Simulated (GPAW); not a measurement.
Computed results, one entry a study.

```json
{"subject": "KMgH3 (Pm-3m): one start, several treatments of the self-energy", "lattice_ang": [[4.025, 0.0, 0.0], [0.0, 4.025, 0.0], [0.0, 0.0, 4.025]], "atoms": [["K", 0.0, 0.0, 0.0], ["Mg", 0.5, 0.5, 0.5], ["H", 0.0, 0.5, 0.5], ["H", 0.5, 0.0, 0.5], ["H", 0.5, 0.5, 0.0]], "method": "DFT, LDA, plane waves, PAW (and 3 further levels or steps)", "program": "GPAW 26.7.0", "settings_of_one_run": "cutoff 600 eV, GPAW PAW setups 1.2.1 data release, 4×4×4 k-mesh, nbands 428", "cost": "6 runs, 20 min in all on 4 MPI ranks of Arm Neoverse V1, shared host (the runs of this entry)", "notes": "The cell and positions come from the Crystallography Open Database and are kept as given unless a step says otherwise. Bands and cutoff are finite, so the gap is not at the basis limit. The miss can reach some tenths of an eV and take either sign; the mesh is an error of its own. The program warns of a poor linear fit in the extrapolation of some level, so the extrapolated values are rough. The 4×4×4 mesh is coarse for this cell, which bears on the long-range parts of exchange and screening.", "results": {"g0w0_godby_needs_plasmon_pole": "4.370 eV", "one_shot_hse06": "3.554 eV", "g0w0_extrapolated_in_the_cutoff": "4.530 eV", "one_shot_pbe0": "4.195 eV", "g0w0_full_frequency_hilbert_transform": "4.338 eV", "known_limits": "not at the basis limit; coarse k mesh"}}
```

[Paths, hosts, dates, memory and timing lines, banners, echoed tables and standing remarks are left out of the program output.]

[Logs are printed without paths, hosts, clocks, repeated set-up lines and the standing remarks that a program may print on its own settings, such as how far it seeks lower states.]

[Runs of the session that timed out or met a known fault of the program may be left out.]

[Hosts, paths, dates, database ids (printed as entryN), source tags and the programs' standing remarks are cut or masked in the printed files.]
